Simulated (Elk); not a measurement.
# Collinear magnetic orders of MnAs with Elk, part 2 of 2

Does MnAs prefer parallel or opposed moments, or none?

Elk 11.2.3 (patched build); PBE; all-electron APW+lo, Dirac cores, scalar-relativistic bands.

So far. Step 2 (Run 1 (ferro ++)): After 20 cycles the largest moment stands at 3.21 μB.

The database entry behind the starting cell differs from later determinations by our own check (0.1 to 0.3 % short, probably kX units), so it need not match the best structure at ambient conditions.

## 3. Start 2: antiferro +-

Reversing part of the moments tests the sign of the couplings between them.

File elk.in:

```
tasks
  0

xctype
  20

rgkmax
  7.0

nempty
  12

swidth
  0.001837

reducebf
  0.5

epsengy
  1e-05

maxscl
  100

lmaxi
  3

spinpol
  .true.

sppath
  './'

avec
  7.01088392236 0.00000000000 0.00000000000
  -3.50544196118 6.07160357967 0.00000000000
  0.00000000000 0.00000000000 10.75443137525

atoms
  2
  'Mn.in'
  2
  0.0000000000 0.0000000000 0.0000000000   0.000000 0.000000 -0.175000
  0.0000000000 0.0000000000 0.5000000000   0.000000 0.000000 0.175000
  'As.in'
  2
  0.3333333333 0.6666666667 0.2500000000   0.000000 0.000000 0.000000
  0.6666666667 0.3333333333 0.7500000000   0.000000 0.000000 0.000000

ngridk
  10 10 6
```

Run with:

```sh
$ OMP_NUM_THREADS=4 elk
```

Numbers of over 12 decimals in the logs are rounded to 6 here.

The log of the run:

```text
Warning(gndstate): core states of species 2 leak from the muffin-tin :   0.1425941693E-03

--- INFO.OUT ---
┌─────────────────────────┐
│ Elk code version 11.2.3 │
└─────────────────────────┘

All units are atomic (Hartree, Bohr, etc.)

┌─────────────────────────────────────────────────┐
│ Ground-state run starting from atomic densities │
└─────────────────────────────────────────────────┘

Lattice vectors :
   7.010883922       0.000000000       0.000000000
  -3.505441961       6.071603580       0.000000000
   0.000000000       0.000000000       10.75443138

Species : 1 (Mn)
 parameters loaded from : Mn.in
 name : manganese
 nuclear charge    :   -25.00000000
 electronic charge :    25.00000000
 atomic mass :    100145.9370
 muffin-tin radius :    2.400000000
 number of radial points in muffin-tin :    993
 inner part over the whole radius :   0.9953723401E-02
 number on inner part of muffin-tin    :    700
 approximate nuclear radius :   0.7074591925E-04
 number of mesh points to nuclear radius :    330
 atomic positions (lattice), magnetic fields (Cartesian) :
  1 :   0.00000000  0.00000000  0.00000000    0.00000000  0.00000000 -0.17500000
  2 :   0.00000000  0.00000000  0.50000000    0.00000000  0.00000000  0.17500000

Species : 2 (As)
 parameters loaded from : As.in
 name : arsenic
 nuclear charge    :   -33.00000000
 electronic charge :    33.00000000
 atomic mass :    136573.7220
 muffin-tin radius :    2.400000000
 number of radial points in muffin-tin :    993
 inner part over the whole radius :   0.9862024899E-02
 number on inner part of muffin-tin    :    702
 approximate nuclear radius :   0.7712558785E-04
 number of mesh points to nuclear radius :    341
 atomic positions (lattice), magnetic fields (Cartesian) :
  1 :   0.33333333 -0.33333333  0.25000000    0.00000000  0.00000000  0.00000000
  2 :  -0.33333333  0.33333333 -0.25000000    0.00000000  0.00000000  0.00000000

Total number of atoms per unit cell :    4
Total muffin-tin volume :    231.6233432
 ratio of muffin-tin to unit cell volume :   0.5059629175

Spin treatment :
 spin-polarised
 global magnetic field (Cartesian) :    0.000000000       0.000000000       0.000000000
 collinear magnetisation in z-direction

Number of Bravais lattice symmetries :   24
Number of crystal symmetries         :   24
Crystal has inversion symmetry
Real symmetric eigensolver will be used

k-point grid :     10    10     6
k-point offset :    0.000000000       0.000000000       0.000000000
k-point set is reduced with full crystal symmetry group
Total number of k-points :       56

Muffin-tin radius times maximum |G+k| :    7.000000000
 using average radius
Maximum |G+k| for APW functions       :    2.916666667
Maximum (1/2)|G+k|²                   :    4.253472222
Maximum |G| for potential and density :    12.00000000
Constant for pseudocharge density :    7
 order of it for each species :   14  14
 order of it for pair densities of each species (exact exchange by exxq0 0: 14) :   10  10
Radial integration step length :    1

G-vector grid sizes :     27    27    42
Number of G-vectors :    13379

Maximum angular momentum used for
 APW functions            :    8
 outer part of muffin-tin :    6
 inner part of muffin-tin :    3

Number of empty states         :     48
Total number of valence states :    158
Total number of core states    :     56

Third-order local-orbitals added for an l without core states : T
Total number of local-orbitals :     86

Exchange-correlation functional :     20     0     0
 Perdew-Burke-Ernzerhof, Phys. Rev. Lett. 77, 3865 (1996)
 gradient requirement :    1
 generalised gradient approximation (GGA)

Smearing type :    3
 Fermi-Dirac
Smearing width :   0.1837000000E-02
Effective electronic temperature (K) :    580.0787206

Mixing type :    3
 Broyden mixing, J. Phys. A: Math. Gen. 17, L317 (1984)

Kohn-Sham potential initialised from atomic data

┌──────────────────────────────┐
│ Self-consistent loop started │
└──────────────────────────────┘

┌─────────────────┐
│ Loop number : 1 │
└─────────────────┘

Energies :
 Fermi                       :     0.130536
 sum of occupied eigenvalues :     -3967.6917765399
 electron kinetic            :      6970.8448066672
 core electron kinetic       :      6368.7877419198
 Coulomb                     :     -13538.396691501
 Coulomb potential           :     -10569.380373093
 nuclear-nuclear             :     -989.52072950499
 electron-nuclear            :     -14555.845358767
 Hartree                     :      2006.9693967706
 Madelung                    :     -8253.7065049544
 xc potential                :     -368.90895523897
 xc effective B-field        :    -0.266767
 external B-field            :      0.000000
 exchange                    :     -267.10579256658
 correlation                 :     -5.529839
 electron entropic           :    -0.12985554720314E-02
 total energy                :     -6840.1888150123
 (external B-field energy excluded from total)

Density of states at Fermi energy :    117.0378963
 (states/Hartree/unit cell)

Estimated indirect band gap :   0.6025400666E-03
 from k-point 35 to k-point 20
Estimated direct band gap   :   0.3573745605E-02
 at k-point 44

Charges :
 core                        :    56.00000000
 valence                     :    60.00000000
 interstitial                :    5.206597071
 muffin-tins (core leakage)
  species : 1 (Mn)
   atom 1                    :    24.12208410     ( -0.2246773452E-06)
   atom 2                    :    24.12208410     ( -0.2246773452E-06)
  species : 2 (As)
   atom 1                    :    31.27461737     (  0.1463372492E-03)
   atom 2                    :    31.27461737     (  0.1463372492E-03)
 total in muffin-tins        :    110.7934029
 total calculated charge     :    115.9982397
 total charge                :    116.0000000
 error                       :   0.1760262003E-02

Moments :
 interstitial                :   0.6483917005E-16
 muffin-tins
  species : 1 (Mn)
   atom 1                    :    2.656336163
   atom 2                    :   -2.656336163
  species : 2 (As)
   atom 1                    :   0.3600924399E-19
   atom 2                    :   0.3600924399E-19
 total in muffin-tins        :   0.8882504382E-15
 total moment                :   0.9530896082E-15

[... earlier loops left out ...]

┌──────────────────┐
│ Loop number : 20 │
└──────────────────┘

Energies :
 Fermi                       :     0.265572
 sum of occupied eigenvalues :     -3954.6555680937
 electron kinetic            :      6969.9385961456
 core electron kinetic       :      6368.4829655163
 Coulomb                     :     -13537.023097555
 Coulomb potential           :     -10570.498218813
 nuclear-nuclear             :     -989.52072950499
 electron-nuclear            :     -14551.779570378
 Hartree                     :      2004.2772023277
 Madelung                    :     -8251.7739881486
 xc potential                :     -353.73997251838
 xc effective B-field        :    -0.355973
 external B-field            :      0.000000
 exchange                    :     -266.91590935303
 correlation                 :     -5.519656
 electron entropic           :    -0.11837004342351E-02
 total energy                :     -6839.5212508268
 (external B-field energy excluded from total)

Density of states at Fermi energy :    106.8559306
 (states/Hartree/unit cell)

Estimated indirect band gap :   0.5578104156E-03
 from k-point 53 to k-point 40
Estimated direct band gap   :   0.2354213488E-02
 at k-point 49

Charges :
 core                        :    56.00000000
 valence                     :    60.00000000
 interstitial                :    5.284057123
 muffin-tins (core leakage)
  species : 1 (Mn)
   atom 1                    :    23.81134295     ( -0.2246773416E-06)
   atom 2                    :    23.81134295     ( -0.2246773416E-06)
  species : 2 (As)
   atom 1                    :    31.54662849     (  0.1425941693E-03)
   atom 2                    :    31.54662849     (  0.1425941693E-03)
 total in muffin-tins        :    110.7159429
 total calculated charge     :    115.9981101
 total charge                :    116.0000000
 error                       :   0.1889902768E-02

Moments :
 interstitial                :  -0.7618023513E-16
 muffin-tins
  species : 1 (Mn)
   atom 1                    :    3.051096910
   atom 2                    :   -3.051096910
  species : 2 (As)
   atom 1                    :  -0.3158893450E-18
   atom 2                    :  -0.3158893450E-18
 total in muffin-tins        :   0.1331635851E-14
 total moment                :   0.1255455616E-14

┌──────────────────────────────┐
│ Self-consistent loop stopped │
└──────────────────────────────┘

Warning : core states of species 2 leak from the muffin-tin :   0.1425941693E-03

Wrote STATE.OUT
```

It took 4.1 min on 4 threads of Arm Neoverse V2, shared host; peak memory 0.53 GiB; 16 min of CPU time.

Spin moment in the muffin-tin sphere by atom:

| atom | spin moment in the muffin-tin sphere (μB) |
| --- | --- |
| Mn1 | 3.05 |
| Mn2 | -3.05 |
| As3 | 0.00 |
| As4 | 0.00 |

This step gave:

| Property | Result |
| --- | --- |
| density of states at the Fermi level | 3.927 states/eV/cell |
| moment between the spheres | 0 μB |
| magnetization | 0 μB |
| final state | antiferromagnetic |

It lies 63.0 meV a seeded atom over the first start, and its largest moment is 3.05 μB against 3.21 μB.

## 4. Order 3, typed as no spin polarisation

A run without seeds gives the energy of the state without moments.

Edit elk.in of step 3 so:

```diff
@@ -15,5 +15,2 @@
 
-reducebf
-  0.5
-
 epsengy
@@ -26,5 +23,2 @@
   3
-
-spinpol
-  .true.
 
@@ -42,4 +36,4 @@
   2
-  0.0000000000 0.0000000000 0.0000000000   0.000000 0.000000 -0.175000
-  0.0000000000 0.0000000000 0.5000000000   0.000000 0.000000 0.175000
+  0.0000000000 0.0000000000 0.0000000000   0.000000 0.000000 0.000000
+  0.0000000000 0.0000000000 0.5000000000   0.000000 0.000000 0.000000
   'As.in'
```

Run with:

```sh
$ OMP_NUM_THREADS=4 elk
```

The log of the run:

```text
Warning(gndstate): core states of species 2 leak from the muffin-tin :   0.1412436281E-03

--- INFO.OUT ---
┌─────────────────────────┐
│ Elk code version 11.2.3 │
└─────────────────────────┘

All units are atomic (Hartree, Bohr, etc.)

┌─────────────────────────────────────────────────┐
│ Ground-state run starting from atomic densities │
└─────────────────────────────────────────────────┘

Lattice vectors :
   7.010883922       0.000000000       0.000000000
  -3.505441961       6.071603580       0.000000000
[...]
atom 2                    :    23.86139954     ( -0.2246772617E-06)
  species : 2 (As)
   atom 1                    :    31.47668009     (  0.1412436281E-03)
   atom 2                    :    31.47668009     (  0.1412436281E-03)
 total in muffin-tins        :    110.6761593
 total calculated charge     :    115.9985111
 total charge                :    116.0000000
 error                       :   0.1488929792E-02

┌──────────────────────────────┐
│ Self-consistent loop stopped │
└──────────────────────────────┘

Warning : core states of species 2 leak from the muffin-tin :   0.1412436281E-03

Wrote STATE.OUT

[key lines of the parts left out:]
total energy                :     -6839.4689286250
```

Elapsed: 24 s, on 4 threads; peak memory 0.17 GiB.

Read from the output:

```
density of states at the Fermi level : 11.07 states/eV/cell
final state                          : non-magnetic (no spin polarisation)
```

It lies 775 meV a seeded atom over the first start.

## 5. Energies of the orders

These are free energies at a smearing of 0.05 eV, so its entropy term is in the differences. They are divided by the number of seeded atoms, so that cells of unlike size compare.

Orders:

| start | final state | typed order kept | energy over the lowest (meV a seeded atom) | largest sphere moment (μB) | net moment (μB a primitive cell) | DOS at the Fermi level (states/eV a primitive cell) | mesh matched | CPU time (s) |
| --- | --- | --- | --- | --- | --- | --- | --- | --- |
| ferro ++ | ferromagnetic | yes | 0 | 3.207 | 6.251 | 2.963 | yes | 972.8 |
| antiferro +- | antiferromagnetic | yes | 62.98 | 3.051 | 0 | 3.927 | yes | 980 |
| no spin polarisation | non-magnetic | - | 774.9 | 0 | 0 | 11.07 | yes | 92 |

## 6. What came out

* lowest state found: ferromagnetic (typed ferro ++)
* largest site moment: 3.21 μB
* next state: antiferromagnetic, 63.0 meV a seeded atom higher
* energy gained by spin polarisation: 775 meV a seeded atom

**Reading.** The lowest state found is ferromagnetic, reached from the start ferro ++, with moments up to 3.21 μB. The next state costs 63 meV a seeded atom. Forming the largest moments gains far more than ordering them, so they should outlast the ordering temperature. This is the lowest of 3 finished starts, no proof of the ground state. A measured saturation moment is set beside the cell's net spin moment, without the orbital part, divided by the number of magnetic atoms.

Computed beside measured:

```
        quantity  measured            PBE
moment (Mn) (μB)       3.4  3.13 (-8.1 %)
```

Measured values from arxiv:2408.07781 (2024).

How well it matches: The moment is off by -8.1 %. No cell relaxation is part of this session.

[Logs and program files are shortened in this print: banners, set-up blocks, solver, clock and traceback lines can be left out without a mark of their own.]

[Logs are printed without paths, hosts, clocks, repeated set-up lines and the standing remarks that a program may print on its own settings, such as how far it seeks lower states.]

[Hosts, paths, dates, database ids (printed as entryN), source tags and the programs' standing remarks are cut or masked in the printed files.]

[Where a cell is said to come from a database of computed structures, the database is the Materials Project.]
